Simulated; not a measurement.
# TaN (P-6m2): energy less the reference against volume, fitted and tested on a withheld row

System: TaN (P-6m2), 1 N and 1 Ta in the cell. From the study “TaN (P-6m2): zone-centre modes under pressure”.

Method: DFT LDA, scalar-relativistic, plane waves, PAW; PAW set soft_1. Settings shared by all rows: cutoff 420 eV. Spin-orbit coupling is left out, which can matter for the heavy elements here. The PAW files were made for PBE; the program adapts parts of them to the functional of the run, but their partial waves stay those of PBE, an approximation that was not tested in this session. Only the zone centre was solved, so an instability at another wavevector cannot show here.

Each row is one cell with its response, relaxed at fixed volume as far as symmetry leaves anything free; energies are extrapolated to zero smearing, and E0 is that at rest; shape and atoms are relaxed in each cell where symmetry leaves them free; all runs use 18×18×16 k points and Methfessel-Paxton smearing of 0.2 eV.

Computed values, one withheld:

```csv
volume (Å³/atom),energy less the reference (meV/atom)
9.3884,148.9
9.597,91.7
9.8056,?
10.014,21.3
10.223,5.1
10.327,1.3
10.432,0.0
10.64,4.8
10.849,18.5
11.057,40.3
```

**Question.** What energy less the reference should the row at volume = 9.8056 Å³/atom hold? Fit a suitable law to the other rows.

**Law.** Energy against volume follows the Birch–Murnaghan form, which is a polynomial in the Eulerian strain: third order, a cubic in t = (V/10.327)^(−2/3) − 1. In symbols, E = c0 + c1 t + c2 t² + c3 t³, with energy less the reference in meV/atom.

**Fit.** Least squares on 9 rows gives c0 = 1.2596, c1 = 378.104, c2 = 28334.9 and c3 = 3378.71.

```csv
volume (Å³/atom),t,computed,fit,computed − fit
9.3884,0.065586,148.9,148.89,0.01
9.597,0.050088,91.7,91.71,-0.01
10.014,0.02073,21.3,21.30,0.00
10.223,0.0067706,5.1,5.12,-0.02
10.327,0,1.3,1.26,0.04
10.432,-0.0067214,0.0,0.00,0.00
10.64,-0.019709,4.8,4.79,0.01
10.849,-0.03234,18.5,18.55,-0.05
11.057,-0.044513,40.3,40.27,0.03
```

The slope vanishes at t = -0.00668, so the minimum lies at V = 10.327 × (1 + t)^(−3/2) = 10.43 Å³/atom. There B = V d²E/dV² = (4/9)(1 + t)² (d²E/dt²) / V = 381 GPa.

**Prediction.** At volume = 9.8056 Å³/atom, t = 0.035142, so the law predicts 49.69 meV/atom. The computed value is 49.7 meV/atom, within one unit of its last digit of the prediction. The row lies between fitted rows, so this is an interpolation. The miss is of the size of the rounding of the printed values.

Measured cost of this study's runs, whether or not they are used above (LDA, TaN, 2 atoms, cutoff 420 eV), all on 4 threads of Arm Neoverse V1, shared host:

| run | k-mesh | runs | wall time |
| --- | --- | --- | --- |
| cell relaxation | 9×9×8 | 1 | 4.5 s |
| cell relaxation | 18×18×14 | 1 | 11 s |
| cell relaxation | 18×18×16 | 10 | 11 to 20 s each |
| DFPT phonons | 18×18×16 | 10 | 27 to 29 s each |

[Logs are printed without paths, hosts, clocks, repeated set-up lines and the standing remarks that a program may print on its own settings, such as how far it seeks lower states.]

[Hosts, paths, dates, database ids (printed as entryN), source tags and the programs' standing remarks are cut or masked in the printed files.]
